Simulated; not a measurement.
# MnSe: which magnetic order is lowest

Does MnSe prefer parallel or opposed moments?

Calculated with an electronic-structure code; PBEsol with U = 3.2 eV on Mn d; plane-wave spin-polarised DFT, collinear, default PAW files, self-consistent single point.

The database entry behind the starting cell differs from later determinations by our own check (about 0.4 % short), so it need not match the best structure at ambient conditions.

## 1. The starting structure

The structure is cubic, space group Fm-3m (No. 225). The conventional cell has a = 5.440 Å, b = 5.440 Å, c = 5.440 Å, α = 90.00°, β = 90.00°, γ = 90.00°. Mn has 6 Se at 2.72 Å nearest. Nearest to Se lie 6 Mn at 2.72 Å. Farther neighbours and most contacts between anions are not listed.

## 2. Order 1, typed as ferro +

The first start has every moment pointing the same way.

Contents of input.yaml:

```yaml
crystal:
  lattice:
    - [0.0, 2.72, 2.72]
    - [2.72, 0.0, 2.72]
    - [2.72, 2.72, 0.0]
  atoms:
    - { symbol: Mn, position: [0.0, 0.0, 0.0], spin: 4.5 }
    - { symbol: Se, position: [0.5, 0.5, 0.5] }
magnetization:
  spin_polarized: true
kpoints:
  mp_grid: { grid: [10, 10, 10] }
hamiltonian:
  xc: pbesol
  hubbard: { sites: [{ species: Mn, l: d, u_eff: 3.2 }] }
scf:
  occupations: { method: fermi_dirac, width: 0.1 }
checkpoint:
  write: ground.run
  compress: false
  write_wavefunctions: false
  write_every: 100000
```

Launch:

```console
$ dft run input.yaml --threads 2 --pin off --max-ram 5120MiB --backend cpu --events-out ev --progress --plain --runs-dir out
```

Numbers of over 12 decimals in the logs are rounded to 6 here.

The program printed:

```text
Mn: projections on atomic orbitals take those of the free atom [Ne] 3s2 3p6 3d5 4s2, of charge +0.00 (hamiltonian.pseudopotentials.projection_atoms); the dataset's partial waves leave at most 9.0e-7 of an orbital's norm unspanned inside its sphere
Se: projections on atomic orbitals take those of the free atom [Ar] 3d10 4s2 4p4, of charge +0.00 (hamiltonian.pseudopotentials.projection_atoms); the dataset's partial waves leave at most 2.3e-6 of an orbital's norm unspanned inside its sphere
Engine: dft, aarch64-unknown-linux-gnu
Pseudopotentials: kind: paw
Pseudopotential: Mn, paw, valence charge 15, recommended cutoff 420 eV (normal), Mn.paw
Pseudopotential: Se, paw, valence charge 16, recommended cutoff 420 eV (normal), Se.paw
Functional definition: PBEsol
  exchange = pbesol_x
  correlation = pbesol_c
Crystal: 2 atoms, lattice volume = 40.247 Å³
Basis set: ecut = 420 eV, 749 PW (Γ)
Bands: 22, of which v1, the nominal top of the filled ones, is band 16 counted from 1 (15 counted from 0)
Symmetry: 48 space group operations
Space group: Fm-3m (ITA 225), of the structure as read, at distance tolerance 3.4e-5 Å
Magnetic group: BNS 225.116 (UNI 1618), of the structure as read, at distance tolerance 3.4e-5 Å
k-points: 47 of 1000
Non-local potential: Mn, projectors of the file, l = 0: 3, l = 1: 2, l = 2: 3, l = 3: 1
Non-local potential: Se, projectors of the file, l = 0: 2, l = 1: 2, l = 2: 3, l = 3: 1
PAW form: soft (Blöchl's): semilocal exchange-correlation on the pseudo side does not see the compensation charge
PAW frozen core: Mn, regenerated for the run's functional, and the local potential with it (the file was generated under x = pbe(κ = 0.804, μ = 0.219515), c = pbe(β = 0.066725))
PAW frozen core: Se, regenerated for the run's functional, and the local potential with it (the file was generated under x = pbe(κ = 0.804, μ = 0.219515), c = pbe(β = 0.066725))
PAW one-centre angular grid: Mn, 590 points (default); XC on 64 Gauss nodes
PAW one-centre angular grid: Se, 590 points (default); XC on 64 Gauss nodes
Initial density: superposition of atomic densities (chi_scale 0.1, normalization cell, long waves kept (reshape's long-wave potential 0.00 eV rms))
Starting moments: Σ|m| = 4.5 μB on 1 of 2 sites
Initial wavefunctions: pseudopotential atomic-orbital guess
Functional: x = pbesol(κ = 0.804, μ = 0.123457), c = pbesol(β = 0.046)
SCF iter   1: F=—  HF=-9294.636702 eV  |F-HF|=—  |Δ(HF+E_count)|=         —  Δρ=1.36e-1 (↑7.47e-2 ↓1.36e-1)  dr2=1.97e1  dr2_m=4.31e-1  M=3.731 μB ∫|m|=3.733 μB  β_m=0.30  ethr=3.10e-3  ⟨swp⟩=5.1  Hψ=8301  notcnv=0
preconditioner: auto → Kerker (q_TF=auto, 2.612 Å⁻¹)  [metal: Δε(μ)=0.045 eV  Ē_g=10.115 eV  σ=0.100 eV  W_gap=0.11  n_scr=14 (ndim 8)  ℏωp=21.1 eV  f_vac=0.000  D(μ)=3.36/eV (n_scr^D=50)]
spin=Collinear: Kerker preconditioning applied to the charge; magnetization (m = ρ↑ − ρ↓) channel mixes plain (no charge-response kernel on spin).
SCF iter   2: F=—  HF=-9292.529189 eV  |F-HF|=—  |Δ(HF+E_count)|=    2.11e0  Δρ=3.25e-2 (↑3.25e-2 ↓2.45e-2)  dr2=3.77e-1  dr2_m=2.17e-1  M=4.889 μB ∫|m|=4.895 μB  β_m=1.00  ethr=3.10e-3  ⟨swp⟩=3.1  Hψ=5308  notcnv=0  defer=5
SCF iter   3: F=—  HF=-9292.566252 eV  |F-HF|=—  |Δ(HF+E_count)|=   3.71e-2  Δρ=1.40e-2 (↑1.40e-2 ↓1.08e-2)  dr2=1.49e-1  dr2_m=8.91e-3  M=4.971 μB ∫|m|=4.977 μB  β_m=1.00  ethr=1.22e-3  ⟨swp⟩=2.6  Hψ=3625  notcnv=0  defer=5
SCF iter   4: F=—  HF=-9292.634237 eV  |F-HF|=—  |Δ(HF+E_count)|=   6.80e-2  Δρ=4.02e-3 (↑4.02e-3 ↓3.63e-3)  dr2=5.43e-3  dr2_m=3.65e-3  M=4.994 μB ∫|m|=4.999 μB  β_m=0.30  ethr=4.81e-4  ⟨swp⟩=2.5  Hψ=4519  notcnv=0  defer=5
Mixer restart at iter 4: flushing history
spin-set hold released at iteration 4 (site moments contracting): the magnetisation degrees of freedom join the quasi-Newton model from the next iteration; the mixer history was flushed
SCF iter   5: F=—  HF=-9292.683393 eV  |F-HF|=—  |Δ(HF+E_count)|=   4.92e-2  Δρ=3.66e-3 (↑1.82e-3 ↓3.66e-3)  dr2=6.35e-3  dr2_m=1.64e-3  M=4.996 μB ∫|m|=5.001 μB  β_m=0.61  ethr=1.75e-5  ⟨swp⟩=2.4  Hψ=4148  notcnv=0  defer=5
SCF iter   6: F=—  HF=-9292.735791 eV  |F-HF|=—  |Δ(HF+E_count)|=   5.24e-2  Δρ=1.80e-3 (↑1.80e-3 ↓9.31e-4)  dr2=8.13e-4  dr2_m=4.36e-4  M=4.998 μB ∫|m|=5.002 μB  β_m=0.59  ethr=1.75e-5  ⟨swp⟩=2.0  Hψ=3747  notcnv=0  defer=5
SCF iter   7: F=—  HF=-9292.735820 eV  |F-HF|=—  |Δ(HF+E_count)|=   2.90e-5  Δρ=5.46e-4 (↑5.46e-4 ↓4.49e-4)  dr2=2.26e-4  dr2_m=3.75e-5  M=4.999 μB ∫|m|=5.002 μB  β_m=0.79  ethr=2.62e-6  ⟨swp⟩=2.3  Hψ=3698  notcnv=0  defer=5
SCF iter   8: F=—  HF=-9292.735930 eV  |F-HF|=—  |Δ(HF+E_count)|=   1.10e-4  Δρ=1.19e-4 (↑9.21e-5 ↓1.19e-4)  dr2=1.76e-5  dr2_m=3.30e-7  M=4.998 μB ∫|m|=5.002 μB  β_m=0.90  ethr=7.29e-7  ⟨swp⟩=2.0  Hψ=2579  notcnv=0  defer=5
SCF iter   9: F=—  HF=-9292.735936 eV  |F-HF|=—  |Δ(HF+E_count)|=   6.16e-6  Δρ=4.66e-5 (↑4.66e-5 ↓3.10e-5)  dr2=1.86e-6  dr2_m=9.19e-8  M=4.998 μB ∫|m|=5.002 μB  β_m=0.95  ethr=5.68e-8  ⟨swp⟩=2.3  Hψ=2858  notcnv=0  defer=4
SCF iter  10: F=—  HF=-9292.735937 eV  |F-HF|=—  |Δ(HF+E_count)|=   7.26e-7  Δρ=1.67e-5 (↑1.67e-5 ↓1.19e-5)  dr2=2.27e-7  dr2_m=4.45e-9  M=4.998 μB ∫|m|=5.002 μB  β_m=0.97  ethr=6.00e-9  ⟨swp⟩=2.0  Hψ=3215  notcnv=0  defer=4
SCF iter  11: F=—  HF=-9292.735937 eV  |F-HF|=—  |Δ(HF+E_count)|=   6.46e-8  Δρ=8.21e-6 (↑8.21e-6 ↓3.48e-6)  dr2=3.69e-8  dr2_m=4.55e-9  M=4.998 μB ∫|m|=5.002 μB  β_m=0.79  ethr=3.23e-10  ⟨swp⟩=3.3  Hψ=4976  notcnv=0
SCF iter  12: F=-9292.735937 eV  HF=-9292.735937 eV  |F-HF|=1.49e-9  |Δ(HF+E_count)|=   4.23e-8  Δρ=2.22e-6 (↑2.22e-6 ↓1.65e-6)  dr2=5.54e-9  dr2_m=2.97e-10  M=4.998 μB ∫|m|=5.002 μB  ethr=1.19e-10  ⟨swp⟩=3.1  Hψ=4783  notcnv=0
SCF 1 converged in 12 iterations: F = -9292.735937 eV  dr2 = 5.54e-9
  greatest PAW one-centre occupation: 1.003 electrons in one spin orbital (limit 2), on the Mn atom at site 0 (counted from 0), in its partial waves of l = 1
SCF converged after 12 iterations
Magnetization: 4.9985 μB (17.9992 up, 13.0008 down)
Absolute magnetization: 4.9986 μB (∫|ρ↑−ρ↓|, with the PAW one-centre terms)
Spin contamination: 0.0150 ħ² per cell (⟨S²⟩ above its minimum at these occupations)
Per-site moments (μB) at R_I (Å): [(4.531507, 1.122), (0.098548, 1.122)]
Free energy (F): -9292.735937 eV
Harris-Foulkes:  -9292.735937 eV  (|F-HF|=1.49e-9)
Internal energy: -9292.733250 eV  (E = F + TS)
E sigma→0 (E₀):  -9292.734593 eV
Entropy (-TS):   -0.002687 eV (-1.344 meV/atom)
Fermi energy:    11.264260 eV
--- Per-component energies (eV) ---
  E_band       = -658.475429
  E_kinetic    = 416.947856
  E_local      = -4406.452136  (includes V_loc(G=0)·N_el)
  E_nonlocal   = -338.601026
  E_hartree    = 2002.857626
  E_xc         = -213.358000
  E_vxc        = -239.396982  (∫ρ·V_xc dr)
  E_hubbard    = 0.475876  (on-site DFT+U / exact-exchange correction)
  E_vhub       = -7.492927  (the Hubbard potential's part of the band-sum identity)
  E_paw        = -3144.764849  (= ΣΔE_a)
  E_vpaw       = -89.192391  (= ΣTr[D̂ρ^β])
  E_aug_tail   = -0.000604  (compensation charges beyond the density's cutoff)
  E_ewald      = -3611.016093
  E_core_change = 1.178101  (= ΣΔE_core)
  E_smearing   = -0.002687  (= −TS)
  E_closure    = -0.000000  (closes the sum)
  Σ components = -9292.735937   (vs F -9292.735937, Δ=0.00e0)
Occupation matrices written to <dir>
```

It took 3.9 s on 2 threads of Arm Neoverse V1, shared host; peak memory 0.37 GiB.

Site moment by atom:

```
atom  site moment (μB)
 Mn1              4.53
 Se2              0.10
```

The run ends ferromagnetic, with moments up to 4.53 μB.

## 3. Order 2, typed as antiferro q=(0,1/2,1/2) +−

Wavevectors q are in fractions of the reciprocal vectors of the first cell as typed.

Now an order with opposed moments, at the same cutoff and smearing.

To compare like with like, the orbital state of the lowest run so far is carried over.

The cell is doubled to 4 atoms to hold this order.

Contents of input.yaml:

```yaml
crystal:
  lattice:
    - [0.0, 2.72, 2.72]
    - [5.44, 0.0, 5.44]
    - [5.44, 2.72, 2.72]
  atoms:
    - { symbol: Mn, position: [0.0, 0.0, 0.0], spin: 4.5 }
    - { symbol: Mn, position: [0.0, 0.5, 0.0], spin: -4.5 }
    - { symbol: Se, position: [0.5, 0.0, 0.5] }
    - { symbol: Se, position: [0.5, 0.5, 0.5] }
magnetization:
  spin_polarized: true
kpoints:
  mp_grid: { grid: [10, 5, 10] }
hamiltonian:
  xc: pbesol
  hubbard:
    occupation_matrices:
      a0_more:
        matrix:
          - [0.9914, 0.0, 0.0, 0.0, 0.0]
          - [0.0, 0.9979, 0.0, 0.0, 0.0]
          - [0.0, 0.0, 0.9979, 0.0, 0.0]
          - [0.0, 0.0, 0.0, 0.9914, 0.0]
          - [0.0, 0.0, 0.0, 0.0, 0.9979]
      a0_less:
        matrix:
          - [0.1121, 0.0, 0.0, 0.0, 0.0]
          - [0.0, 0.0257, 0.0, 0.0, 0.0]
          - [0.0, 0.0, 0.0257, 0.0, 0.0]
          - [0.0, 0.0, 0.0, 0.1121, 0.0]
          - [0.0, 0.0, 0.0, 0.0, 0.0257]
    sites:
      - { site: 0, l: d, u_eff: 3.2, starting_ns: [{ spin: up, occupation_matrix: a0_more }, { spin: down, occupation_matrix: a0_less }] }
      - { site: 1, l: d, u_eff: 3.2, starting_ns: [{ spin: up, occupation_matrix: a0_less }, { spin: down, occupation_matrix: a0_more }] }
scf:
  occupations: { method: fermi_dirac, width: 0.1 }
  lower_state_search: "off"
checkpoint:
  write: ground.run
  compress: false
  write_wavefunctions: false
  write_every: 100000
```

The program printed:

```text
[...]
Crystal: 4 atoms, lattice volume = 80.495 Å³
Basis set: ecut = 420 eV, 1539 PW (Γ)
Bands: 43, of which v1, the nominal top of the filled ones, is band 31 counted from 1 (30 counted from 0)
Symmetry: 16 space group operations
[...]
k-points: 63 of 500
[...]
Starting moments: Σ|m| = 9 μB on 2 of 4 sites
Starting magnetic order: antiferromagnet; a translation exchanges its spin sublattices: spin-degenerate at every k-point
[...]
SCF iter   1: F=—  HF=-18589.468613 eV  |F-HF|=—  |Δ(HF+E_count)|=         —  Δρ=1.11e-1 (↑1.11e-1 ↓1.11e-1)  dr2=3.98e1  dr2_m=8.95e-1  M=0.000 μB ∫|m|=7.434 μB  β_m=0.30  ethr=3.10e-3  ⟨swp⟩=4.9  Hψ=8980  notcnv=0  defer=34
[...]
SCF iter  11: F=-18585.500329 eV  HF=-18585.500329 eV  |F-HF|=4.09e-8  |Δ(HF+E_count)|=   1.42e-7  Δρ=4.27e-6 (↑4.27e-6 ↓4.27e-6)  dr2=3.94e-8  dr2_m=3.24e-9  M=0.000 μB ∫|m|=9.685 μB  ethr=1.61e-10  ⟨swp⟩=3.9  Hψ=7131  notcnv=0
SCF 1 converged in 11 iterations: F = -18585.500329 eV  dr2 = 3.94e-8
[...]
SCF converged after 11 iterations
Magnetization: 0.0000 μB (31.0000 up, 31.0000 down)
Absolute magnetization: 9.6842 μB (∫|ρ↑−ρ↓|, with the PAW one-centre terms)
[...]
Per-site moments (μB) at R_I (Å): [(4.500118, 1.122000), (-4.500118, 1.122), (-0.030024, 1.122), (0.030024, 1.122000)]
Free energy (F): -18585.500329 eV
[...]
Internal energy: -18585.497350 eV  (E = F + TS)
E sigma→0 (E₀):  -18585.498840 eV
Entropy (-TS):   -0.002979 eV (-0.745 meV/atom)
Fermi energy:    11.215165 eV
[...]
--- Specified on-site occupations, and those of the state reported ---
  electrons in the specified blocks: 10.5556 specified, 10.5747 found
  site 1 (l=d) ↑: largest change of an orbital's occupation 0.0045; electrons 0.3013 specified, 0.3138 found; spectral distance 0.0066
  site 0 (l=d) ↓: largest change of an orbital's occupation 0.0045; electrons 0.3013 specified, 0.3138 found; spectral distance 0.0066
[...]
Occupation matrices written to <dir>
```

Run time: 9.4 s. Hardware: 2 threads; peak memory 0.63 GiB; 19 s of CPU time.

Site moment by atom:

```
atom  site moment (μB)
 Mn1              4.50
 Mn2             -4.50
 Se3             -0.03
 Se4              0.03
```

The run ends antiferromagnetic, with moments up to 4.50 μB, 7.11 meV an atom below the first run in free energy.

## 4. Start 3: antiferro q=(0,0,1/2) +−

A self-consistent run from these starting moments shows which magnetic state they lead to.

The shells start from the occupation matrices of the lowest run so far, in the hope that the orders share one orbital state.

This order needs a doubled cell of 4 atoms.

This run holds the same structure in another cell (b 7.693 → 3.847 Å, c 6.663 → 7.693 Å, α 30.0 → 60.0°, β 54.7 → 60.0°).

Contents of input.yaml:

```yaml
crystal:
  lattice:
    - [0.0, 2.72, 2.72]
    - [2.72, 0.0, 2.72]
    - [5.44, 5.44, 0.0]
  atoms:
    - { symbol: Mn, position: [0.0, 0.0, 0.0], spin: 4.5 }
    - { symbol: Mn, position: [0.0, 0.0, 0.5], spin: -4.5 }
    - { symbol: Se, position: [0.5, 0.5, 0.25] }
    - { symbol: Se, position: [0.5, 0.5, 0.75] }
magnetization:
  spin_polarized: true
kpoints:
  mp_grid: { grid: [10, 10, 5] }
hamiltonian:
  xc: pbesol
  hubbard:
    occupation_matrices:
      a0_more:
        matrix:
          - [0.9908, 0.0, 0.0, 0.0, 0.0]
          - [0.0, 0.9971, 0.0, 0.0, 0.0]
          - [0.0, 0.0, 0.9977, 0.0, 0.0]
          - [0.0, 0.0, 0.0, 0.9908, 0.0]
          - [0.0, 0.0, 0.0, 0.0, 0.9971]
      a0_less:
        matrix:
          - [0.1156, 0.0, 0.0, 0.0018, 0.0]
          - [0.0, 0.0291, 0.0, 0.0, 0.0]
          - [0.0, 0.0, 0.0265, 0.0, 0.0]
          - [0.0018, 0.0, 0.0, 0.1136, 0.0]
          - [0.0, 0.0, 0.0, 0.0, 0.0291]
    sites:
      - { site: 0, l: d, u_eff: 3.2, starting_ns: [{ spin: up, occupation_matrix: a0_more }, { spin: down, occupation_matrix: a0_less }] }
      - { site: 1, l: d, u_eff: 3.2, starting_ns: [{ spin: up, occupation_matrix: a0_less }, { spin: down, occupation_matrix: a0_more }] }
scf:
  occupations: { method: fermi_dirac, width: 0.1 }
  lower_state_search: "off"
checkpoint:
  write: ground.run
  compress: false
  write_wavefunctions: false
  write_every: 100000
```

The program printed:

```text
[...]
Free energy (F): -18585.579467 eV
[...]
Internal energy: -18585.579423 eV  (E = F + TS)
E sigma→0 (E₀):  -18585.579445 eV
Entropy (-TS):   -0.000044 eV (-0.011 meV/atom)
Fermi energy:    11.164050 eV
[...]
--- Specified on-site occupations, and those of the state reported ---
  electrons in the specified blocks: 10.5748 specified, 10.6451 found
[...]
Occupation matrices written to <dir>
[key lines of the parts left out:]
SCF converged after 12 iterations
Magnetization: 0.0000 μB (31.0000 up, 31.0000 down)
```

Run time: 37 s. Hardware: 2 threads; peak memory 1.4 GiB.

Site moment by atom:

```
atom  site moment (μB)
 Mn1              4.42
 Mn2             -4.42
 Se3              0.00
 Se4              0.00
```

The run ends antiferromagnetic, with moments up to 4.42 μB, 26.9 meV an atom below the first run in free energy.

(Continued in part 2 of 2.)

[Logs and program files are shortened in this print: banners, set-up blocks, solver, clock and traceback lines can be left out without a mark of their own.]

[Logs are printed without paths, hosts, clocks, repeated set-up lines and the standing remarks that a program may print on its own settings, such as how far it seeks lower states.]

[Hosts, paths, dates, database ids (printed as entryN), source tags and the programs' standing remarks are cut or masked in the printed files.]

[Where a cell is said to come from a database of computed structures, the database is the Materials Project.]
